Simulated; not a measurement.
# The valence band of Eu as photoemission sees it, part 2 of 2

Aim: the valence spectrum of Eu from He I to hard X-rays, and which orbitals make each feature.

DFT, PBE, plane-wave PAW, default files, scalar-relativistic (the session's first sound run).

So far. Step 4 (With a Hubbard U): Of the bands kept, 5 cross the Fermi level on this path, both spins counted. Step 5 (With LDA): Of the bands kept, 4 cross the Fermi level on this path, both spins counted.

The database entry behind the starting cell differs from later determinations by our own check (about 0.5 % long), so it need not match the best structure at ambient conditions.

## (6) With r²SCAN

This step: DFT, r2SCAN, plane-wave PAW, default files, scalar-relativistic.

The run is repeated with r²SCAN on the same cell, to see how much the levels hang on the functional.

input.yaml reads:

```yaml
crystal:
  lattice:
    - [-2.303, 2.303, 2.303]
    - [2.303, -2.303, 2.303]
    - [2.303, 2.303, -2.303]
  atoms:
    - { symbol: Eu, position: [0.0, 0.0, 0.0], spin: 7.0 }
magnetization:
  spin_polarized: true
kpoints:
  mp_grid: { grid: [12, 12, 12] }
  band_path:
    path:
      - [[0.0, 0.0, 0.0], [0.5, -0.5, 0.5], [0.0, 0.0, 0.5], [0.0, 0.0, 0.0], [0.25, 0.25, 0.25], [0.5, -0.5, 0.5]]
      - [[0.25, 0.25, 0.25], [0.0, 0.0, 0.5]]
    npoints: 15
scf:
  occupations: { method: fermi_dirac, width: 0.05 }
  n_extra_bands: 8
hamiltonian:
  xc: r2scan
  pseudopotentials: { kind: paw }
output:
  forces: true
  stress: true
  dos:
    projected: true
    de: 0.05
    e_range: [-36, 12]
    nscf_kmesh: { grid: [22, 22, 22] }
  fatbands: true
```

Launch:

```console
$ dft run input.yaml --threads 2 --pin off --max-ram 4096MiB --backend cpu --events-out ev --progress --plain --runs-dir out
```

Run time: 25 s. Hardware: 2 threads of Arm Neoverse V2, shared host; peak memory 0.62 GiB.

Numbers from this step:

```
free energy                                    : -8780.1552 eV
energy at zero smearing                        : -8780.1482 eV
smearing term TS                               : 0.01389 eV
Fermi energy                                   : 7.612 eV
magnetization                                  : 7.750 μB
absolute magnetization                         : 7.750 μB
site moments                                   : 7.279 μB
pressure                                       : -1.212 GPa
share of occupied states in no projected shell : 0.0045 of the occupied states in the window
DOS at the Fermi level                         : 1.870 states/eV/cell
```

The electronic bands at the labelled points (eV, zero at the Fermi level; # counts the bands kept):

| point | up #7 | up #8 | up #9 | up #10 | down #1 | down #2 | down #3 | down #4 |
| --- | --- | --- | --- | --- | --- | --- | --- | --- |
| Γ | -0.57 | -0.54 | 1.97 | 1.97 | -3.08 | 3.19 | 3.19 | 3.19 |
| 0.47 of the way | -0.56 | -0.56 | 0.89 | 1.84 | -1.08 | 2.05 | 2.94 | 2.94 |
| H | -0.50 | -0.50 | -0.50 | 4.34 | 0.32 | 0.32 | 4.80 | 4.80 |
| 0.47 of the way | -0.52 | -0.42 | -0.39 | 1.90 | 0.54 | 0.81 | 2.94 | 3.07 |
| N | -0.55 | -0.54 | 0.14 | 0.63 | -0.41 | 1.59 | 1.79 | 4.79 |
| 0.47 of the way | -0.57 | -0.56 | 0.93 | 1.16 | -1.74 | 2.09 | 2.29 | 4.47 |
| Γ | -0.57 | -0.54 | 1.97 | 1.97 | -3.08 | 3.19 | 3.19 | 3.19 |
| 0.53 of the way | -0.57 | -0.57 | 0.63 | 0.63 | -1.13 | 1.77 | 1.77 | 4.94 |
| P | -0.55 | -0.11 | -0.11 | -0.11 | 1.21 | 1.21 | 1.21 | 4.38 |
| 0.53 of the way | -0.51 | -0.32 | -0.32 | 0.47 | 0.94 | 0.94 | 1.49 | 4.56 |
| H | -0.50 | -0.50 | -0.50 | 4.34 | 0.32 | 0.32 | 4.80 | 4.80 |
| jump to P | -0.55 | -0.11 | -0.11 | -0.11 | 1.21 | 1.21 | 1.21 | 4.38 |
| 0.47 of the way | -0.56 | -0.54 | -0.05 | 0.25 | 0.33 | 1.36 | 1.44 | 4.96 |
| N | -0.55 | -0.54 | 0.14 | 0.63 | -0.41 | 1.59 | 1.79 | 4.79 |

Of the projections kept (Eu s, Eu d, Eu f, not projected), the largest for each band there; the rest of the weight can lie on other orbitals:

| point | up #7 | up #8 | up #9 | up #10 | down #1 | down #2 | down #3 | down #4 |
| --- | --- | --- | --- | --- | --- | --- | --- | --- |
| Γ | Eu f 1.00 | Eu f 1.00 | Eu d 1.00 | Eu d 1.00 | Eu s 1.00 | Eu d 1.00 | Eu d 1.00 | Eu d 1.00 |
| H | Eu f 1.00 | Eu f 1.00 | Eu f 1.00 | not projected 1.00 | Eu d 1.00 | Eu d 1.00 | Eu f 0.51 | Eu f 0.51 |
| N | Eu f 1.00 | Eu f 1.00 | not projected 0.90 | Eu d 1.00 | Eu d 0.81 | not projected 0.97 | Eu d 1.00 | Eu d 0.92 |
| Γ | Eu f 1.00 | Eu f 1.00 | Eu d 1.00 | Eu d 1.00 | Eu s 1.00 | Eu d 1.00 | Eu d 1.00 | Eu d 1.00 |
| P | Eu f 1.00 | Eu d 0.89 | Eu d 0.89 | Eu d 0.89 | Eu d 0.94 | Eu d 0.94 | Eu d 0.94 | Eu s 0.66 |
| H | Eu f 1.00 | Eu f 1.00 | Eu f 1.00 | not projected 1.00 | Eu d 1.00 | Eu d 1.00 | Eu f 0.51 | Eu f 0.51 |

The DOS has structure finer than the step of the table below, so its rows give means over 1 eV, whole bins alone (the curve runs from -23.0 to 2.92 eV). Peaks (eV: height): total -21.3: 13.6, -18.5: 10.3, -0.6: 33.4; Eu 4f -0.6: 32.6; Eu 5d -0.7: 0.919, 0.5: 1.46, 1.3: 1.97; Eu 6s -21.4: 0.0383, -18.7: 0.0523, -1.7: 0.277, 1.5: 0.124; Eu 6p* -0.7: 0.107, 0.1: 0.273, 1.5: 0.331.

* holds the states left over by the projection beside any projected weight of its own. The DOS by E, zero at the Fermi level; means over each step; values in states/eV/cell:

| E (eV) | total | Eu 4f | Eu 5d | Eu 6s | Eu 6p* | Eu 5p |
| --- | --- | --- | --- | --- | --- | --- |
| -22 | 0.184 | 0 | 0.00207 | 6.1e-4 | 0 | 0.181 |
| -21 | 2.82 | 3.0e-4 | 0.0172 | 0.00617 | 0 | 2.79 |
| -20 | 0 | 0 | 0 | 0 | 0 | 0 |
| -19 | 1.92 | 3.2e-4 | 0.0212 | 0.00844 | 0 | 1.89 |
| -18 | 1.08 | 1.3e-4 | 0.00478 | 0.00118 | 0 | 1.07 |
| -17 | 0 | 0 | 0 | 0 | 0 | 0 |
| -16 | 0 | 0 | 0 | 0 | 0 | 0 |
| -15 | 0 | 0 | 0 | 0 | 0 | 0 |
| -14 | 0 | 0 | 0 | 0 | 0 | 0 |
| -13 | 0 | 0 | 0 | 0 | 0 | 0 |
| -12 | 0 | 0 | 0 | 0 | 0 | 0 |
| -11 | 0 | 0 | 0 | 0 | 0 | 0 |
| -10 | 0 | 0 | 0 | 0 | 0 | 0 |
| -9 | 0 | 0 | 0 | 0 | 0 | 0 |
| -8 | 0 | 0 | 0 | 0 | 0 | 0 |
| -7 | 0 | 0 | 0 | 0 | 0 | 0 |
| -6 | 0 | 0 | 0 | 0 | 0 | 0 |
| -5 | 0.00191 | 0 | 2.3e-6 | 0.00190 | 4.2e-6 | 0 |
| -4 | 0.0765 | 0 | 0.00371 | 0.0719 | 9.0e-4 | 0 |
| -3 | 0.191 | 2.1e-4 | 0.0345 | 0.152 | 0.00416 | 0 |
| -2 | 0.462 | 0.00413 | 0.194 | 0.250 | 0.0148 | 0 |
| -1 | 6.93 | 6.11 | 0.573 | 0.210 | 0.0373 | 0 |
| 0 | 2.16 | 0.844 | 1.05 | 0.151 | 0.107 | 0 |
| 1 | 1.63 | 0.0316 | 1.46 | 0.0461 | 0.0938 | 0 |
| 2 | 1.44 | 0.0244 | 1.29 | 0.0559 | 0.0642 | 0 |

Maxima picked by a test of local sharpness, so broad peaks and shoulders can be missing; peaks within 0.45 eV of a curve's cut are left out. Valence peaks, by row:

| photon energy (eV) | binding energy (eV) | height (% of the maximum within 13 eV) | main shell | its share (%) |
| --- | --- | --- | --- | --- |
| 21.2 | 0.6 | 100 | Eu 4f | 64.17 |
| 21.2 | 0.15 | 50.84 | Eu 5d | 86.44 |
| 40.8 | 21.3 | 11.99 | Eu 5p | 99.59 |
| 40.8 | 18.55 | 13.39 | Eu 5p | 99.48 |
| 40.8 | 0.6 | 100 | Eu 4f | 96.45 |
| 400 | 0.6 | 100 | Eu 4f | 99.83 |
| 1487 | 21.3 | 6.087 | Eu 5p | 99.68 |
| 1487 | 18.55 | 6.795 | Eu 5p | 99.59 |
| 1487 | 0.6 | 100 | Eu 4f | 98.83 |
| 8048 | 21.3 | 143 | Eu 5p | 99.91 |
| 8048 | 18.55 | 159.6 | Eu 5p | 99.88 |
| 8048 | 0.6 | 100 | Eu 4f | 89.39 |

Spectra as before, but with a recipe of its own (widths, and in some runs the light), which changes peak heights and what is resolved: Gaussian 0.1 eV, Lorentzian 0.2 eV plus 0.08 times the binding energy, unpolarised light, analyser at 54.7°, Fermi edge at 77 K; some photon energies differ too.

Side by side:

| quantity | this run | base run | difference |
| --- | --- | --- | --- |
| DOS at the Fermi level (states/eV/cell) | 1.8697 | 1.5102 | 0.359 |

## (7) Another Hubbard U: Eu 8.4 eV

This step: DFT, PBE+U, plane-wave PAW, default files, scalar-relativistic.

U isn't known exactly, so another value shows how far the peaks follow it.

Changes to input.yaml since step 6:

```diff
@@ -20,4 +20,5 @@
 hamiltonian:
-  xc: r2scan
+  xc: pbe
   pseudopotentials: { kind: paw }
+  hubbard: [{ species: Eu, l: f, u_eff: 8.4 }]
 output:
```

Run time: 16 s. Hardware: 2 threads; peak memory 0.57 GiB.

Numbers from this step:

```yaml
free_energy: -8766.2880 eV
energy_at_zero_smearing: -8766.2821 eV
smearing_term_ts: 0.01164 eV
fermi_energy: 7.653 eV
magnetization: 7.365 μB
absolute_magnetization: 7.365 μB
site_moments: 7.148 μB
pressure: -0.1749 GPa
share_of_occupied_states_in_no_projected_shell: 0.002 of the occupied states in the window
dos_at_the_fermi_level: 1.214 states/eV/cell
```

The electronic bands at the labelled points (eV, zero at the Fermi level; # counts the bands kept):

| point | up #8 | up #9 | up #10 | up #11 | down #1 | down #2 | down #3 | down #4 |
| --- | --- | --- | --- | --- | --- | --- | --- | --- |
| Γ | -3.90 | 1.84 | 1.84 | 1.84 | -3.48 | 2.75 | 2.75 | 2.75 |
| 0.47 of the way | -2.21 | 0.97 | 1.79 | 1.79 | -1.51 | 1.70 | 2.58 | 2.58 |
| H | -0.80 | -0.80 | 4.31 | 4.31 | -0.06 | -0.06 | 4.93 | 4.93 |
| 0.47 of the way | -0.56 | -0.32 | 1.84 | 1.93 | 0.15 | 0.42 | 2.55 | 2.72 |
| N | -1.50 | 0.48 | 0.62 | 3.17 | -0.83 | 1.20 | 1.40 | 4.25 |
| 0.47 of the way | -2.84 | 0.98 | 1.10 | 3.09 | -2.16 | 1.73 | 1.90 | 4.15 |
| Γ | -3.90 | 1.84 | 1.84 | 1.84 | -3.48 | 2.75 | 2.75 | 2.75 |
| 0.53 of the way | -2.25 | 0.66 | 0.66 | 3.46 | -1.56 | 1.41 | 1.41 | 4.58 |
| P | 0.08 | 0.08 | 0.08 | 3.32 | 0.82 | 0.82 | 0.82 | 3.96 |
| 0.53 of the way | -0.18 | -0.18 | 0.41 | 3.38 | 0.56 | 0.56 | 1.07 | 4.31 |
| H | -0.80 | -0.80 | 4.31 | 4.31 | -0.06 | -0.06 | 4.93 | 4.93 |
| jump to P | 0.08 | 0.08 | 0.08 | 3.32 | 0.82 | 0.82 | 0.82 | 3.96 |
| 0.47 of the way | -0.79 | 0.23 | 0.32 | 3.49 | -0.09 | 0.97 | 1.06 | 4.55 |
| N | -1.50 | 0.48 | 0.62 | 3.17 | -0.83 | 1.20 | 1.40 | 4.25 |

Of the projections kept (Eu s, Eu d, Eu f, not projected), the largest for each band there; the rest of the weight can lie on other orbitals:

| point | up #8 | up #9 | up #10 | up #11 | down #1 | down #2 | down #3 | down #4 |
| --- | --- | --- | --- | --- | --- | --- | --- | --- |
| Γ | Eu f 1.00 | Eu d 1.00 | Eu d 1.00 | Eu d 1.00 | Eu s 1.00 | Eu d 1.00 | Eu d 1.00 | Eu d 1.00 |
| H | Eu d 1.00 | Eu d 1.00 | not projected 1.00 | not projected 1.00 | Eu d 1.00 | Eu d 1.00 | not projected 0.96 | not projected 0.96 |
| N | Eu d 0.81 | not projected 1.00 | Eu d 1.00 | Eu d 0.92 | Eu d 0.79 | not projected 0.99 | Eu d 1.00 | Eu d 0.90 |
| Γ | Eu f 1.00 | Eu d 1.00 | Eu d 1.00 | Eu d 1.00 | Eu s 1.00 | Eu d 1.00 | Eu d 1.00 | Eu d 1.00 |
| P | Eu d 0.95 | Eu d 0.95 | Eu d 0.95 | Eu s 0.99 | Eu d 0.93 | Eu d 0.93 | Eu d 0.93 | Eu s 0.96 |
| H | Eu d 1.00 | Eu d 1.00 | not projected 1.00 | not projected 1.00 | Eu d 1.00 | Eu d 1.00 | not projected 0.96 | not projected 0.96 |

Simulated valence spectra by photon energy, shown to 13 eV, since a deeper line would dwarf them at some energies; the 100 % can be that line's tail at the edge; this run's widths, added to any smearing of the DOS itself: Gaussian 0.45 eV, Lorentzian 0.1 eV plus 0.05 an eV of depth. Table of intensity by binding energy, zero at the Fermi level; values in % of the maximum within 13 eV:

| binding energy (eV) | 21.2 eV | 60 eV | 1486.7 eV | 5414.7 eV | 8047.8 eV |
| --- | --- | --- | --- | --- | --- |
| -1.0 | 1.46 | 0.188 | 0.214 | 0.617 | 1.09 |
| -0.5 | 4.66 | 0.272 | 0.324 | 1.04 | 1.78 |
| 0.0 | 52.4 | 1.03 | 1.44 | 6.50 | 10.8 |
| 0.5 | 98.9 | 1.80 | 2.61 | 12.6 | 21.5 |
| 1.0 | 73.5 | 1.56 | 2.25 | 11.2 | 20.3 |
| 1.5 | 43.6 | 1.33 | 1.83 | 8.68 | 16.7 |
| 2.0 | 20.2 | 1.35 | 1.67 | 6.39 | 12.7 |
| 2.5 | 10.3 | 2.01 | 2.22 | 5.65 | 10.6 |
| 3.0 | 7.86 | 4.49 | 4.63 | 7.05 | 10.7 |
| 3.5 | 24.2 | 23.3 | 23.3 | 24.7 | 26.7 |
| 4.0 | 97.1 | 98.2 | 98.2 | 98.3 | 98.3 |
| 4.5 | 24.7 | 24.8 | 24.8 | 25.2 | 25.7 |
| 5.0 | 4.71 | 4.56 | 4.60 | 5.16 | 5.88 |
| 5.5 | 2.03 | 1.89 | 1.93 | 2.53 | 3.31 |
| 6.0 | 1.16 | 1.05 | 1.09 | 1.73 | 2.57 |
| 6.5 | 0.762 | 0.675 | 0.716 | 1.41 | 2.30 |
| 7.0 | 0.543 | 0.475 | 0.519 | 1.27 | 2.23 |
| 7.5 | 0.409 | 0.357 | 0.404 | 1.22 | 2.27 |
| 8.0 | 0.321 | 0.282 | 0.334 | 1.22 | 2.37 |
| 8.5 | 0.259 | 0.232 | 0.289 | 1.26 | 2.52 |
| 9.0 | 0.214 | 0.197 | 0.260 | 1.34 | 2.73 |
| 9.5 | 0.180 | 0.174 | 0.243 | 1.44 | 2.98 |
| 10.0 | 0.153 | 0.157 | 0.235 | 1.57 | 3.30 |
| 10.5 | 0.132 | 0.147 | 0.234 | 1.74 | 3.69 |
| 11.0 | 0.116 | 0.140 | 0.240 | 1.95 | 4.16 |
| 11.5 | - | 0.139 | 0.252 | 2.21 | 4.75 |
| 12.0 | - | 0.141 | 0.273 | 2.55 | 5.49 |
| 12.5 | - | 0.147 | 0.302 | 2.97 | 6.43 |

Spectra as before, but with a recipe of its own (widths, and in some runs the light), which changes peak heights and what is resolved: Gaussian 0.45 eV, Lorentzian 0.1 eV plus 0.05 times the binding energy, unpolarised light, analyser at 60°, Fermi edge at 20 K; some photon energies differ too.

The two runs compared:

| quantity | this run | base run | difference |
| --- | --- | --- | --- |
| DOS at the Fermi level (states/eV/cell) | 1.2143 | 1.5102 | -0.296 |

## (8) Other settings

This step: DFT, PBE, plane-wave PAW, default files, scalar-relativistic; changed: scf.occupations.method = "tetrahedron_uncorrected".

Some settings are changed to see whether the read-outs move.

input.yaml, the sections that differ from step 7:

```yaml
kpoints:
  mp_grid: { grid: [12, 12, 12] }
scf:
  occupations: { method: tetrahedron_uncorrected }
  n_extra_bands: 8
hamiltonian:
  xc: pbe
  pseudopotentials: { kind: paw }
output:
  forces: true
  stress: true
  dos:
    projected: true
    de: 0.05
    e_range: [-36, 12]
    nscf_kmesh: { grid: [22, 22, 22] }
# crystal, magnetization: as in step 7
```

Wall time 12 s (2 threads); peak memory 0.47 GiB.

Numbers from this step:

- free energy: -8766.4232 eV
- Fermi energy: 7.664 eV
- magnetization: 7.278 μB
- absolute magnetization: 7.278 μB
- site moments: 7.054 μB
- pressure: -1.592 GPa
- share of occupied states in no projected shell: 0.0023 of the occupied states in the window
- DOS at the Fermi level: 1.554 states/eV/cell

This run's widths, added to any smearing of the DOS itself: Gaussian 0.15 eV, Lorentzian 0.2 eV plus 0.08 an eV of depth. Intensity against binding energy, zero at the Fermi level; values in % of the maximum within 13 eV:

| binding energy (eV) | 21.2 eV | 60 eV | 150 eV | 1486.7 eV | 5414.7 eV |
| --- | --- | --- | --- | --- | --- |
| -1 | 1.54 | 0.886 | 0.866 | 0.910 | 1.24 |
| 0 | 28.1 | 8.87 | 8.48 | 9.13 | 11.8 |
| 1 | 35.9 | 9.28 | 8.72 | 9.69 | 14.3 |
| 2 | 9.08 | 1.09 | 0.909 | 1.30 | 4.00 |
| 3 | 2.01 | 0.377 | 0.325 | 0.476 | 1.96 |
| 4 | 0.532 | 0.186 | 0.164 | 0.230 | 0.917 |
| 5 | 0.260 | 0.117 | 0.0995 | 0.150 | 0.670 |
| 6 | 0.162 | 0.0860 | 0.0679 | 0.122 | 0.683 |
| 7 | 0.111 | 0.0703 | 0.0502 | 0.111 | 0.752 |
| 8 | 0.0815 | 0.0627 | 0.0394 | 0.110 | 0.862 |
| 9 | 0.0623 | 0.0604 | 0.0328 | 0.117 | 1.02 |
| 10 | 0.0492 | 0.0625 | 0.0288 | 0.132 | 1.24 |
| 11 | 0.0399 | 0.0692 | 0.0268 | 0.157 | 1.56 |
| 12 | - | 0.0818 | 0.0266 | 0.197 | 2.02 |
| 13 | - | 0.104 | 0.0287 | 0.261 | 2.75 |
| 14 | - | 0.143 | 0.0343 | 0.371 | 3.99 |
| 15 | - | 0.221 | 0.0470 | 0.583 | 6.35 |
| 16 | - | 0.401 | 0.0782 | 1.07 | 11.8 |
| 17 | - | 0.963 | 0.178 | 2.60 | 28.7 |
| 18 | - | 2.51 | 0.454 | 6.80 | 75.1 |
| 19 | - | 1.76 | 0.318 | 4.75 | 52.5 |
| 20 | - | 2.04 | 0.368 | 5.53 | 61.1 |
| 21 | - | 1.84 | 0.333 | 5.00 | 55.2 |
| 22 | - | 0.701 | 0.129 | 1.90 | 20.9 |

Maxima picked by a test of local sharpness, so broad peaks and shoulders can be missing; peaks within 0.45 eV of a curve's cut are left out. Valence peaks, by row:

| photon energy (eV) | binding energy (eV) | height (% of the maximum within 13 eV) | main shell | its share (%) |
| --- | --- | --- | --- | --- |
| 21.2 | 0.5 | 100 | Eu 4f | 58.97 |
| 60 | 0.5 | 100 | Eu 4f | 99.13 |
| 150 | 0.5 | 100 | Eu 4f | 99.95 |
| 1487 | 20.45 | 6.448 | Eu 5p | 99.67 |
| 1487 | 18.2 | 7.084 | Eu 5p | 99.6 |
| 1487 | 0.5 | 100 | Eu 4f | 98.58 |
| 5415 | 20.45 | 71.24 | Eu 5p | 99.88 |
| 5415 | 18.2 | 78.24 | Eu 5p | 99.85 |
| 5415 | 0.5 | 100 | Eu 4f | 92.76 |

Spectra as before, but with a recipe of its own (widths, and in some runs the light), which changes peak heights and what is resolved: Gaussian 0.15 eV, Lorentzian 0.2 eV plus 0.08 times the binding energy, unpolarised light, analyser at 54.7°, Fermi edge at 300 K; some photon energies differ too.

The two runs compared:

| quantity | this run | base run | difference |
| --- | --- | --- | --- |
| DOS at the Fermi level (states/eV/cell) | 1.5535 | 1.5102 | 0.0433 |

The free energy moves by 14.7 meV an atom against the base run, the DOS at the Fermi level from 1.51 to 1.55 states/eV.

## (9) Other settings: basis.ecutrho_ratio = 9

This step: DFT, PBE, plane-wave PAW, default files, scalar-relativistic; changed: basis.ecutrho_ratio = 9.

Changes to input.yaml since step 8:

```diff
@@ -12,3 +12,3 @@
 scf:
-  occupations: { method: tetrahedron_uncorrected }
+  occupations: { method: fermi_dirac, width: 0.05 }
   n_extra_bands: 8
@@ -25 +25,3 @@
     nscf_kmesh: { grid: [22, 22, 22] }
+basis:
+  ecutrho_ratio: 9
```

It took 11 s on 2 threads; peak memory 0.51 GiB.

This step gave:

```yaml
free_energy: -8766.4379 eV
energy_at_zero_smearing: -8766.4310 eV
smearing_term_ts: 0.01389 eV
fermi_energy: 7.644 eV
magnetization: 7.338 μB
absolute_magnetization: 7.338 μB
site_moments: 7.081 μB
pressure: -1.565 GPa
dos_at_the_fermi_level: 1.511 states/eV/cell
```

The two runs compared:

| quantity | this run | base run | difference |
| --- | --- | --- | --- |
| DOS at the Fermi level (states/eV/cell) | 1.5108 | 1.5102 | 6.0e-4 |

The free energy moves by 0.0 meV an atom against the base run, the DOS at the Fermi level from 1.51 to 1.51 states/eV.

## (10) Summary of results

```
least gap on the mesh and the path                           : under 0.05 eV or none
strongest listed peak within 13 eV of the zero, at 1486.7 eV : 0.5 eV binding, mostly Eu 4f
strongest listed peak within 13 eV of the zero, at 21.2 eV   : 0.5 eV binding, mostly Eu 4f
Eu 4f centre of the filled part                              : -0.50 eV (6.9 states an atom)
PBE (12 s on 2 threads)                                      : no clear gap, highest Al Kα peak within 13 eV at 0.5 eV (Eu 4f)
spin–orbit (3.1 min on 2 threads)                            : no clear gap, highest Al Kα peak within 13 eV at 0.5 eV (Eu 4f)
+U (16 s on 2 threads)                                       : no clear gap, highest Al Kα peak within 13 eV at 2.9 eV (Eu 4f)
LDA (12 s on 2 threads)                                      : no clear gap, highest Al Kα peak within 13 eV at 0.5 eV (Eu 4f)
r²SCAN (25 s on 2 threads)                                   : no clear gap, highest Al Kα peak within 13 eV at 0.6 eV (Eu 4f)
another hubbard u (16 s on 2 threads)                        : no clear gap, highest Al Kα peak within 13 eV at 4.0 eV (Eu 4f)
other settings (12 s on 2 threads)                           : no clear gap, highest Al Kα peak within 13 eV at 0.5 eV (Eu 4f)
other settings #2 (11 s on 2 threads)                        : no clear gap, highest Al Kα peak within 13 eV at 0.5 eV (Eu 4f)
```

Eu is without a gap at the base level, and its valence spectrum changes with photon energy as the shells' cross sections do. At 21.2 eV the valence spectrum has its highest listed peak within 10.8 eV at 0.5 eV (Eu 4f). At 1486.7 eV the valence spectrum has its highest listed peak within 13 eV at 0.5 eV (Eu 4f). The shell named is the one with most of the intensity, cross sections included, not always the one with most states there. At 21.2 eV the area is led by Eu 5d (69 %), at 9251.7 eV by Eu 5p (93 %), a shell that the model's window at 21.2 eV leaves out. Kohn–Sham levels aren't quasiparticle energies, so peak positions are approximate. Each run has its own recipe for the spectra (widths, photon energies, in some runs the light), so peak heights and places can differ between runs for that reason too. The state is magnetic, reached from one typed start; no other magnetic start was tried. Band theory can't give the multiplets or the screened and unscreened peaks that open f shells show in photoemission, so the f part is a rough guide.

[Logs are printed without paths, hosts, clocks, repeated set-up lines and the standing remarks that a program may print on its own settings, such as how far it seeks lower states.]

[Hosts, paths, dates, database ids (printed as entryN), source tags and the programs' standing remarks are cut or masked in the printed files.]

[Maps of the electrostatic potential energy from the program leave out the sawtooth potential of an applied field or a dipole correction, so their vacuum need not be flat; work functions include it.]

[Peak lists hold at most the 14 tallest peaks of each spectrum; further lines can be left out.]
